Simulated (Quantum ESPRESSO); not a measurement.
## MnAs: energy over the lowest against total spin moment, fitted and tested on a withheld row

The database entry behind the starting cell differs from later determinations by our own check (0.1 to 0.3 % short, probably kX units), so it need not match the best structure at ambient conditions.

System: MnAs, 2 Mn and 2 As in the cell, space group P6_3/mmc. Cell as run: a = 3.710, b = 3.710, c = 5.691 Å, angles 90.0, 90.0, 120.0°, 4 atoms. From the study “Fixed-spin-moment curve of MnAs”.

Method: LDA; plane waves with GBRV 1.5 LDA potentials (Quantum ESPRESSO 7.5). Settings shared by all rows: cutoff 544.23 eV, 8×8×8 k-mesh, fermi-dirac occupations, smearing width 0.1 eV. All runs start parallel; opposed orders may lie lower.

Computed values, one withheld:

```csv
total spin moment (μB a cell),energy over the lowest (meV a cell)
0,1104
0.797,1058
1.593,928
2.39,?
3.187,517
3.983,303
4.78,123
5.576,13
5.9009,0
6.373,29
7.17,225
7.966,679
```

What energy over the lowest should the row at total spin moment = 2.39 μB a cell hold? Fit a suitable law to the other rows.

**Law.** Time reversal makes the energy at fixed moment even in the moment, so it is expanded as a Landau series in M². In symbols, E = c0 + c2 M² + c4 M⁴ + c6 M⁶, with energy over the lowest in meV a cell.

**Fit.** Least squares on 11 rows gives c0 = 1096.03, c2 = -66.3, c4 = 1.0677 and c6 = -0.0020112.

```csv
total spin moment (μB a cell),computed,fit,computed − fit
0,1104,1096.0,8.0
0.797,1058,1054.3,3.7
1.593,928,934.6,-6.6
3.187,517,530.7,-13.7
3.983,303,304.9,-1.9
4.78,123,114.6,8.4
5.576,13,6.3,6.7
5.9009,0,-2.9,2.9
6.373,29,29.8,-0.8
7.17,225,236.2,-11.2
7.966,679,674.3,4.7
```

The fit has a minimum at M = 5.86 μB a cell. Its quadratic term is negative, which makes M = 0 a maximum of the fitted curve.

**Prediction.** At total spin moment = 2.39 μB a cell the law predicts 751.8 meV a cell. The computed value is 736 meV a cell, 15.8 below the prediction (2.1 % of it). The row lies between fitted rows, so this is an interpolation. The miss is 2.2 times the rms residual of the fit, 7.3.

Measured cost of this study's runs, whether or not they are used above (Quantum ESPRESSO's pw.x, SCF, LDA, spin-polarised, MnAs, 4 atoms, k-mesh 8×8×8, cutoff 544.2 eV): 12 runs, 33 to 43 s each, on 4 MPI ranks of Arm Neoverse V1, shared host.

[Logs and program files are shortened in this print: banners, set-up blocks, solver, clock and traceback lines can be left out without a mark of their own.]

[Logs are printed without paths, hosts, clocks, repeated set-up lines and the standing remarks that a program may print on its own settings, such as how far it seeks lower states.]

[Hosts, paths, dates, database ids (printed as entryN), source tags and the programs' standing remarks are cut or masked in the printed files.]

[Where a cell is said to come from a database of computed structures, the database is the Materials Project.]
